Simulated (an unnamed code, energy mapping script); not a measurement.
# GdCuN2: exchange couplings from total energies, part 2 of 3

Aim: the exchange couplings of GdCuN2 from the energies of a few collinear orders, and the ordering temperature that they give.

PBEsol with U = 4.8 eV on Cu d and U = 4.8 eV on Gd f, around mean field, atomic projectors, atomic projectors, double counting around the mean field; plane waves, collinear spin, no spin–orbit coupling.

So far. Step 3 (Run 1 (parallel; cell A, 8 atoms)): The run ends ferromagnetic. Step 4 (Order 2: compensated +−, cell A of 8 atoms): The run ends antiferromagnetic, 5.52 meV a magnetic atom below the parallel order of its cell, a difference that unlike orbital or electronic states can set, not exchange alone (energies taken at zero occupation width, not the printed F).

### 5. Order 3: parallel, cell B of 8 atoms

The parallel order again, as the reference for this cell.

This run holds the same structure in another cell (a 4.273 → 4.052 Å, b 5.425 → 4.052 Å, c 5.425 → 7.215 Å, α 78.8 → 90.0°, β 66.8 → 90.0°, γ 66.8 → 116.4°).

input.yaml

```yaml
crystal:
  lattice:
    - [0.0, 2.136366784, 3.442770583]
    - [0.0, 2.136366784, -3.442770583]
    - [-7.215413336, 0.0, 0.0]
  atoms:
    - { symbol: Gd, position: [0.034717703, 0.965282297, 0.5], spin: 7.0 }
    - { symbol: Gd, position: [0.034717703, 0.965282297, 0.0], spin: 7.0 }
    - { symbol: Cu, position: [0.38722167, 0.61277833, 0.25] }
    - { symbol: Cu, position: [0.38722167, 0.61277833, 0.75] }
    - { symbol: "N", position: [0.513846251, 0.150785714, 0.25] }
    - { symbol: "N", position: [0.513846251, 0.150785714, 0.75] }
    - { symbol: "N", position: [0.849214286, 0.486153749, 0.25] }
    - { symbol: "N", position: [0.849214286, 0.486153749, 0.75] }
magnetization:
  spin_polarized: true
kpoints:
  mp_grid: { grid: [10, 10, 5] }
hamiltonian:
  xc: pbesol
  hubbard:
    sites:
      - { species: Cu, l: d, u_eff: 4.8 }
      - { species: Gd, l: f, u_eff: 4.8 }
      - { site: 0, l: f, u_eff: 4.8, starting_ns: [{ spin: up, occupation_matrix: gd1_major }, { spin: down, occupation_matrix: gd1_minor }] }
      - { site: 1, l: f, u_eff: 4.8, starting_ns: [{ spin: up, occupation_matrix: gd1_major }, { spin: down, occupation_matrix: gd1_minor }] }
      - { site: 2, l: d, u_eff: 4.8, starting_ns: [{ spin: up, occupation_matrix: cu2_major }, { spin: down, occupation_matrix: cu2_minor }] }
      - { site: 3, l: d, u_eff: 4.8, starting_ns: [{ spin: up, occupation_matrix: cu2_major }, { spin: down, occupation_matrix: cu2_minor }] }
    double_counting: amf
    projectors: atomic
    occupation_matrices:
      gd1_major:
        matrix:
          - [0.999, 0.0, 0.0, 0.0, 0.0, 0.0, 0.0]
          - [0.0, 0.999, 0.0, 0.0, 0.0, 0.0, 0.0]
          - [0.0, 0.0, 0.999, 0.0, 0.0, 0.0, 0.0]
          - [0.0, 0.0, 0.0, 0.999, 0.0, 0.0, 0.0]
          - [0.0, 0.0, 0.0, 0.0, 0.999, 0.0, 0.0]
          - [0.0, 0.0, 0.0, 0.0, 0.0, 0.999, 0.0]
          - [0.0, 0.0, 0.0, 0.0, 0.0, 0.0, 0.999]
      gd1_minor:
        matrix:
          - [0.029, 0.0, 0.0, 0.002, 0.0, 0.0, 0.0]
          - [0.0, 0.027, 0.0, 0.0, 0.0, -0.001, 0.0]
          - [0.0, 0.0, 0.015, 0.0, 0.0, 0.0, -0.007]
          - [0.002, 0.0, 0.0, 0.011, 0.0, 0.0, 0.0]
          - [0.0, 0.0, 0.0, 0.0, 0.118, 0.0, 0.0]
          - [0.0, -0.001, 0.0, 0.0, 0.0, 0.021, 0.0]
          - [0.0, 0.0, -0.007, 0.0, 0.0, 0.0, 0.034]
      cu2_major:
        matrix:
          - [0.973, 0.0, 0.0, 0.006, 0.0]
          - [0.0, 0.99, 0.0, 0.0, 0.0]
          - [0.0, 0.0, 0.949, 0.0, 0.0]
          - [0.006, 0.0, 0.0, 0.973, 0.0]
          - [0.0, 0.0, 0.0, 0.0, 0.992]
      cu2_minor:
        matrix:
          - [0.972, 0.0, 0.0, 0.007, 0.0]
          - [0.0, 0.988, 0.0, 0.0, 0.0]
          - [0.0, 0.0, 0.951, 0.0, 0.0]
          - [0.007, 0.0, 0.0, 0.972, 0.0]
          - [0.0, 0.0, 0.0, 0.0, 0.99]
scf:
  occupations: { method: fermi_dirac, width: 0.05 }
output:
  eigenvalues: true
```

On the command line:

```
$ dft run input.yaml --threads 4 --pin off --max-ram 8192MiB --backend cpu --events-out ev --progress --plain --runs-dir out
```

Numbers of over 12 decimals in the logs are rounded to 6 here.

What it wrote:

```text
[...]
Crystal: 8 atoms, lattice volume = 106.139 Å³
Basis set: ecut = 420 eV, 2069 PW (Γ)
Bands: 65, of which v1, the nominal top of the filled ones, is band 47 counted from 1 (46 counted from 0)
Symmetry: 8 space group operations
[...]
k-points: 93 of 500 (time reversal used)
[...]
Starting moments: Σ|m| = 14 μB on 2 of 8 sites
[...]
k-point 1 ↑: bands = [... 43 lower, 10.8071, 10.8373, 11.1480, 11.2778, 11.3961, 11.6517, 11.7001, 11.9369, ... 14 higher]
  k-point 2 ↑: bands = [... 43 lower, 10.7524, 10.8279, 11.0160, 11.3755, 11.4013, 11.5178, 11.5360, 11.9386, ... 14 higher]
  k-point 92 ↓: bands = [... 43 lower, 15.1603, 15.2275, 15.2654, 15.2815, 15.2934, 15.3245, 15.3287, 15.3802, ... 14 higher]
Occupation matrices written to <dir>
[key lines of the parts left out:]
SCF converged after 22 iterations
Magnetization: 13.9340 μB (53.9670 up, 40.0330 down)
Free energy (F): -33148.969694 eV
Fermi energy:    14.391748 eV
```

It took 1.8 min on 4 threads of Arm Neoverse V1, shared host; peak memory 1.3 GiB.

The run ends ferromagnetic. For each magnetic atom its energy differs from the parallel run of the first cell by 0.56 meV, an error that one common reference would have brought in.

### 6. Order 4: compensated +−, cell B of 8 atoms

This order reverses 2 of the 2 neighbours at 3.61 Å, 0 of the 4 neighbours at 4.05 Å and 0 of the 2 neighbours at 4.27 Å, counted for an average magnetic atom.

Changes to input.yaml since step 5:

```diff
@@ -7,3 +7,3 @@
     - { symbol: Gd, position: [0.034717703, 0.965282297, 0.5], spin: 7.0 }
-    - { symbol: Gd, position: [0.034717703, 0.965282297, 0.0], spin: 7.0 }
+    - { symbol: Gd, position: [0.034717703, 0.965282297, 0.0], spin: -7.0 }
     - { symbol: Cu, position: [0.38722167, 0.61277833, 0.25] }
@@ -25,3 +25,3 @@
       - { site: 0, l: f, u_eff: 4.8, starting_ns: [{ spin: up, occupation_matrix: gd1_major }, { spin: down, occupation_matrix: gd1_minor }] }
-      - { site: 1, l: f, u_eff: 4.8, starting_ns: [{ spin: up, occupation_matrix: gd1_major }, { spin: down, occupation_matrix: gd1_minor }] }
+      - { site: 1, l: f, u_eff: 4.8, starting_ns: [{ spin: up, occupation_matrix: gd1_minor }, { spin: down, occupation_matrix: gd1_major }] }
       - { site: 2, l: d, u_eff: 4.8, starting_ns: [{ spin: up, occupation_matrix: cu2_major }, { spin: down, occupation_matrix: cu2_minor }] }
```

What it wrote:

```text
[...]
Crystal: 8 atoms, lattice volume = 106.139 Å³
Basis set: ecut = 420 eV, 2069 PW (Γ)
Bands: 65, of which v1, the nominal top of the filled ones, is band 47 counted from 1 (46 counted from 0)
Symmetry: 4 space group operations
[...]
k-points: 93 of 500 (time reversal used)
[...]
Starting moments: Σ|m| = 14 μB on 2 of 8 sites
[...]
k-point 1 ↑: bands = [... 43 lower, 12.1419, 13.2815, 13.4910, 13.8644, 14.5570, 15.0804, 15.2381, 15.2976, ... 14 higher]
  k-point 2 ↑: bands = [... 43 lower, 11.9480, 13.4576, 13.6029, 14.0981, 14.3461, 15.0907, 15.2741, 15.3184, ... 14 higher]
  k-point 92 ↓: bands = [... 43 lower, 11.5467, 13.8229, 13.8797, 14.0240, 14.5622, 14.6292, 15.2172, 15.3179, ... 14 higher]
Occupation matrices written to <dir>
[key lines of the parts left out:]
SCF converged after 100 iterations
Magnetization: -2.1913 μB (45.9043 up, 48.0957 down)
Free energy (F): -33149.620494 eV
Fermi energy:    14.338134 eV
```

It took 6.3 min on 4 threads; peak memory 1.3 GiB.

The run ends ferrimagnetic, 323.09 meV a magnetic atom below the parallel order of its cell, a difference that unlike orbital or electronic states can set, not exchange alone (energies taken at zero occupation width, not the printed F).

### 7. Order 5: parallel, cell C of 8 atoms

The parallel order again, as the reference for this cell.

This run holds the same structure in another cell (a 4.052 → 3.608 Å, c 7.215 → 7.275 Å, α 90.0 → 93.6°, γ 116.4 → 90.0°).

Changes to input.yaml since step 6:

```diff
@@ -2,14 +2,14 @@
   lattice:
+    - [3.607706668, 0.0, 0.0]
     - [0.0, 2.136366784, 3.442770583]
-    - [0.0, 2.136366784, -3.442770583]
-    - [-7.215413336, 0.0, 0.0]
+    - [0.0, -6.409100352, 3.442770583]
   atoms:
-    - { symbol: Gd, position: [0.034717703, 0.965282297, 0.5], spin: 7.0 }
-    - { symbol: Gd, position: [0.034717703, 0.965282297, 0.0], spin: -7.0 }
-    - { symbol: Cu, position: [0.38722167, 0.61277833, 0.25] }
-    - { symbol: Cu, position: [0.38722167, 0.61277833, 0.75] }
-    - { symbol: "N", position: [0.513846251, 0.150785714, 0.25] }
-    - { symbol: "N", position: [0.513846251, 0.150785714, 0.75] }
-    - { symbol: "N", position: [0.849214286, 0.486153749, 0.25] }
-    - { symbol: "N", position: [0.849214286, 0.486153749, 0.75] }
+    - { symbol: Gd, position: [0.0, 0.052076555, 0.017358852], spin: 7.0 }
+    - { symbol: Gd, position: [0.0, 0.552076554, 0.517358852], spin: 7.0 }
+    - { symbol: Cu, position: [0.5, 0.580832505, 0.193610835] }
+    - { symbol: Cu, position: [0.5, 0.080832505, 0.693610835] }
+    - { symbol: "N", position: [0.5, 0.938453394, 0.424607143] }
+    - { symbol: "N", position: [0.5, 0.438453394, 0.924607143] }
+    - { symbol: "N", position: [0.5, 0.106137412, 0.256923126] }
+    - { symbol: "N", position: [0.5, 0.606137412, 0.756923126] }
 magnetization:
@@ -17,3 +17,3 @@
 kpoints:
-  mp_grid: { grid: [10, 10, 5] }
+  mp_grid: { grid: [10, 9, 5] }
 hamiltonian:
@@ -25,3 +25,3 @@
       - { site: 0, l: f, u_eff: 4.8, starting_ns: [{ spin: up, occupation_matrix: gd1_major }, { spin: down, occupation_matrix: gd1_minor }] }
-      - { site: 1, l: f, u_eff: 4.8, starting_ns: [{ spin: up, occupation_matrix: gd1_minor }, { spin: down, occupation_matrix: gd1_major }] }
+      - { site: 1, l: f, u_eff: 4.8, starting_ns: [{ spin: up, occupation_matrix: gd1_major }, { spin: down, occupation_matrix: gd1_minor }] }
       - { site: 2, l: d, u_eff: 4.8, starting_ns: [{ spin: up, occupation_matrix: cu2_major }, { spin: down, occupation_matrix: cu2_minor }] }
```

What it wrote:

```text
[...]
Crystal: 8 atoms, lattice volume = 106.139 Å³
Basis set: ecut = 420 eV, 2065 PW (Γ)
Bands: 65, of which v1, the nominal top of the filled ones, is band 47 counted from 1 (46 counted from 0)
Symmetry: 4 space group operations
[...]
k-points: 138 of 450 (time reversal used)
[...]
Starting moments: Σ|m| = 14 μB on 2 of 8 sites
[...]
k-point 1 ↑: bands = [... 43 lower, 10.6518, 10.8083, 10.8513, 11.1306, 11.1751, 11.3051, 11.5982, 12.4161, ... 14 higher]
  k-point 2 ↑: bands = [... 43 lower, 10.7194, 10.7894, 10.8560, 10.9187, 10.9815, 11.3331, 11.4136, 12.4550, ... 14 higher]
  k-point 137 ↓: bands = [... 43 lower, 15.1298, 15.2110, 15.2562, 15.2993, 15.3055, 15.3081, 15.3306, 15.4433, ... 14 higher]
Occupation matrices written to <dir>
[key lines of the parts left out:]
SCF converged after 22 iterations
Magnetization: 13.9202 μB (53.9601 up, 40.0399 down)
Free energy (F): -33148.970634 eV
Fermi energy:    14.409308 eV
```

Wall time 2.8 min (4 threads); peak memory 1.7 GiB.

The run ends ferromagnetic. For each magnetic atom its energy differs from the parallel run of the first cell by 0.06 meV, an error that one common reference would have brought in.

### 8. Compensated +− start in cell C (8 atoms)

This order reverses 0 of the 2 neighbours at 3.61 Å, 2 of the 4 neighbours at 4.05 Å and 2 of the 2 neighbours at 4.27 Å, counted for an average magnetic atom.

Changes to input.yaml since step 7:

```diff
@@ -7,3 +7,3 @@
     - { symbol: Gd, position: [0.0, 0.052076555, 0.017358852], spin: 7.0 }
-    - { symbol: Gd, position: [0.0, 0.552076554, 0.517358852], spin: 7.0 }
+    - { symbol: Gd, position: [0.0, 0.552076554, 0.517358852], spin: -7.0 }
     - { symbol: Cu, position: [0.5, 0.580832505, 0.193610835] }
@@ -25,3 +25,3 @@
       - { site: 0, l: f, u_eff: 4.8, starting_ns: [{ spin: up, occupation_matrix: gd1_major }, { spin: down, occupation_matrix: gd1_minor }] }
-      - { site: 1, l: f, u_eff: 4.8, starting_ns: [{ spin: up, occupation_matrix: gd1_major }, { spin: down, occupation_matrix: gd1_minor }] }
+      - { site: 1, l: f, u_eff: 4.8, starting_ns: [{ spin: up, occupation_matrix: gd1_minor }, { spin: down, occupation_matrix: gd1_major }] }
       - { site: 2, l: d, u_eff: 4.8, starting_ns: [{ spin: up, occupation_matrix: cu2_major }, { spin: down, occupation_matrix: cu2_minor }] }
```

What it wrote:

```text
[...]
Crystal: 8 atoms, lattice volume = 106.139 Å³
Basis set: ecut = 420 eV, 2065 PW (Γ)
Bands: 65, of which v1, the nominal top of the filled ones, is band 47 counted from 1 (46 counted from 0)
Symmetry: 2 space group operations
[...]
k-points: 138 of 450 (time reversal used)
[...]
Starting moments: Σ|m| = 14 μB on 2 of 8 sites
[...]
k-point 1 ↑: bands = [... 43 lower, 12.3644, 12.6480, 13.4357, 13.7888, 13.9475, 15.1006, 15.1095, 15.3272, ... 14 higher]
  k-point 2 ↑: bands = [... 43 lower, 12.4512, 12.5672, 13.5744, 13.8062, 14.4489, 14.9778, 15.1048, 15.3087, ... 14 higher]
  k-point 137 ↓: bands = [... 43 lower, 12.5708, 13.4686, 13.8390, 14.0303, 14.8105, 14.9517, 15.1756, 15.2989, ... 14 higher]
Occupation matrices written to <dir>
[key lines of the parts left out:]
SCF converged after 28 iterations
Magnetization: 0.0000 μB (47.0000 up, 47.0000 down)
Free energy (F): -33148.985115 eV
Fermi energy:    14.410307 eV
```

Wall time 3.4 min (4 threads); peak memory 1.8 GiB.

The run ends antiferromagnetic, 8.16 meV a magnetic atom below the parallel order of its cell, a difference that unlike orbital or electronic states can set, not exchange alone (energies taken at zero occupation width, not the printed F).

### 9. Parallel start in cell D (8 atoms)

The parallel order again, as the reference for this cell.

This run holds the same structure in another cell (b 4.052 → 4.273 Å, c 7.275 → 6.886 Å, α 93.6 → 90.0°).

Changes to input.yaml since step 8:

```diff
@@ -3,13 +3,13 @@
     - [3.607706668, 0.0, 0.0]
-    - [0.0, 2.136366784, 3.442770583]
-    - [0.0, -6.409100352, 3.442770583]
+    - [0.0, -4.272733568, 0.0]
+    - [0.0, 0.0, -6.885541166]
   atoms:
-    - { symbol: Gd, position: [0.0, 0.052076555, 0.017358852], spin: 7.0 }
-    - { symbol: Gd, position: [0.0, 0.552076554, 0.517358852], spin: -7.0 }
-    - { symbol: Cu, position: [0.5, 0.580832505, 0.193610835] }
-    - { symbol: Cu, position: [0.5, 0.080832505, 0.693610835] }
-    - { symbol: "N", position: [0.5, 0.938453394, 0.424607143] }
-    - { symbol: "N", position: [0.5, 0.438453394, 0.924607143] }
-    - { symbol: "N", position: [0.5, 0.106137412, 0.256923126] }
-    - { symbol: "N", position: [0.5, 0.606137412, 0.756923126] }
+    - { symbol: Gd, position: [0.0, 0.5, 0.465282297], spin: 7.0 }
+    - { symbol: Gd, position: [0.0, 0.0, 0.965282297], spin: 7.0 }
+    - { symbol: Cu, position: [0.5, 0.5, 0.11277833] }
+    - { symbol: Cu, position: [0.5, 0.0, 0.61277833] }
+    - { symbol: "N", position: [0.5, 0.667684018, 0.818469731] }
+    - { symbol: "N", position: [0.5, 0.167684018, 0.318469732] }
+    - { symbol: "N", position: [0.5, 0.332315982, 0.818469731] }
+    - { symbol: "N", position: [0.5, 0.832315982, 0.318469732] }
 magnetization:
@@ -17,3 +17,3 @@
 kpoints:
-  mp_grid: { grid: [10, 9, 5] }
+  mp_grid: { grid: [10, 9, 6] }
 hamiltonian:
@@ -25,3 +25,3 @@
       - { site: 0, l: f, u_eff: 4.8, starting_ns: [{ spin: up, occupation_matrix: gd1_major }, { spin: down, occupation_matrix: gd1_minor }] }
-      - { site: 1, l: f, u_eff: 4.8, starting_ns: [{ spin: up, occupation_matrix: gd1_minor }, { spin: down, occupation_matrix: gd1_major }] }
+      - { site: 1, l: f, u_eff: 4.8, starting_ns: [{ spin: up, occupation_matrix: gd1_major }, { spin: down, occupation_matrix: gd1_minor }] }
       - { site: 2, l: d, u_eff: 4.8, starting_ns: [{ spin: up, occupation_matrix: cu2_major }, { spin: down, occupation_matrix: cu2_minor }] }
```

What it wrote:

```text
[...]
Crystal: 8 atoms, lattice volume = 106.139 Å³
Basis set: ecut = 420 eV, 2053 PW (Γ)
Bands: 65, of which v1, the nominal top of the filled ones, is band 47 counted from 1 (46 counted from 0)
Symmetry: 8 space group operations
[...]
k-points: 120 of 540 (time reversal used)
[...]
Starting moments: Σ|m| = 14 μB on 2 of 8 sites
[...]
k-point 1 ↑: bands = [... 43 lower, 10.4984, 10.7888, 10.9168, 11.0775, 11.1572, 11.4730, 11.5740, 12.7614, ... 14 higher]
  k-point 2 ↑: bands = [... 43 lower, 10.5897, 10.6990, 10.9973, 11.0062, 11.0486, 11.0848, 11.4244, 13.3365, ... 14 higher]
  k-point 119 ↓: bands = [... 43 lower, 14.9634, 15.2002, 15.2002, 15.2993, 15.2993, 15.3432, 15.3432, 15.4546, ... 14 higher]
Occupation matrices written to <dir>
[key lines of the parts left out:]
SCF converged after 22 iterations
Magnetization: 13.9008 μB (53.9504 up, 40.0496 down)
Free energy (F): -33148.970983 eV
Fermi energy:    14.402195 eV
```

The job ended after 2.3 min (4 threads; peak memory 1.5 GiB).

The run ends ferromagnetic. For each magnetic atom its energy differs from the parallel run of the first cell by -0.33 meV, an error that one common reference would have brought in.

### 10. Run 8 (compensated +−; cell D, 8 atoms)

This order reverses 0 of the 2 neighbours at 3.61 Å, 4 of the 4 neighbours at 4.05 Å and 0 of the 2 neighbours at 4.27 Å, counted for an average magnetic atom.

Changes to input.yaml since step 9:

```diff
@@ -7,3 +7,3 @@
     - { symbol: Gd, position: [0.0, 0.5, 0.465282297], spin: 7.0 }
-    - { symbol: Gd, position: [0.0, 0.0, 0.965282297], spin: 7.0 }
+    - { symbol: Gd, position: [0.0, 0.0, 0.965282297], spin: -7.0 }
     - { symbol: Cu, position: [0.5, 0.5, 0.11277833] }
@@ -25,3 +25,3 @@
       - { site: 0, l: f, u_eff: 4.8, starting_ns: [{ spin: up, occupation_matrix: gd1_major }, { spin: down, occupation_matrix: gd1_minor }] }
-      - { site: 1, l: f, u_eff: 4.8, starting_ns: [{ spin: up, occupation_matrix: gd1_major }, { spin: down, occupation_matrix: gd1_minor }] }
+      - { site: 1, l: f, u_eff: 4.8, starting_ns: [{ spin: up, occupation_matrix: gd1_minor }, { spin: down, occupation_matrix: gd1_major }] }
       - { site: 2, l: d, u_eff: 4.8, starting_ns: [{ spin: up, occupation_matrix: cu2_major }, { spin: down, occupation_matrix: cu2_minor }] }
```

What it wrote:

```text
[...]
Crystal: 8 atoms, lattice volume = 106.139 Å³
Basis set: ecut = 420 eV, 2053 PW (Γ)
Bands: 65, of which v1, the nominal top of the filled ones, is band 47 counted from 1 (46 counted from 0)
Symmetry: 4 space group operations
[...]
k-points: 120 of 540 (time reversal used)
[...]
Starting moments: Σ|m| = 14 μB on 2 of 8 sites
[...]
k-point 1 ↑: bands = [... 43 lower, 12.6702, 13.3857, 13.7282, 13.8631, 14.8964, 15.0371, 15.1936, 15.2255, ... 14 higher]
  k-point 2 ↑: bands = [... 43 lower, 13.2481, 13.4285, 13.6980, 14.1772, 14.4757, 14.9325, 15.1928, 15.2361, ... 14 higher]
  k-point 119 ↓: bands = [... 43 lower, 12.4072, 12.4517, 13.5149, 13.6091, 14.9428, 15.0512, 15.1566, 15.1848, ... 14 higher]
Occupation matrices written to <dir>
[key lines of the parts left out:]
SCF converged after 25 iterations
Magnetization: -0.0000 μB (47.0000 up, 47.0000 down)
Free energy (F): -33148.981887 eV
Fermi energy:    14.406863 eV
```

The job ended after 2.5 min (4 threads; peak memory 1.6 GiB).

The run ends antiferromagnetic, 5.89 meV a magnetic atom below the parallel order of its cell, a difference that unlike orbital or electronic states can set, not exchange alone (energies taken at zero occupation width, not the printed F).

[end of part 2 of 3]

[Logs and program files are shortened in this print: banners, set-up blocks, solver, clock and traceback lines can be left out without a mark of their own.]

[Logs are printed without paths, hosts, clocks, repeated set-up lines and the standing remarks that a program may print on its own settings, such as how far it seeks lower states.]

[Hosts, paths, dates, database ids (printed as entryN), source tags and the programs' standing remarks are cut or masked in the printed files.]

[Where a cell is said to come from a database of computed structures, the database is the Materials Project.]
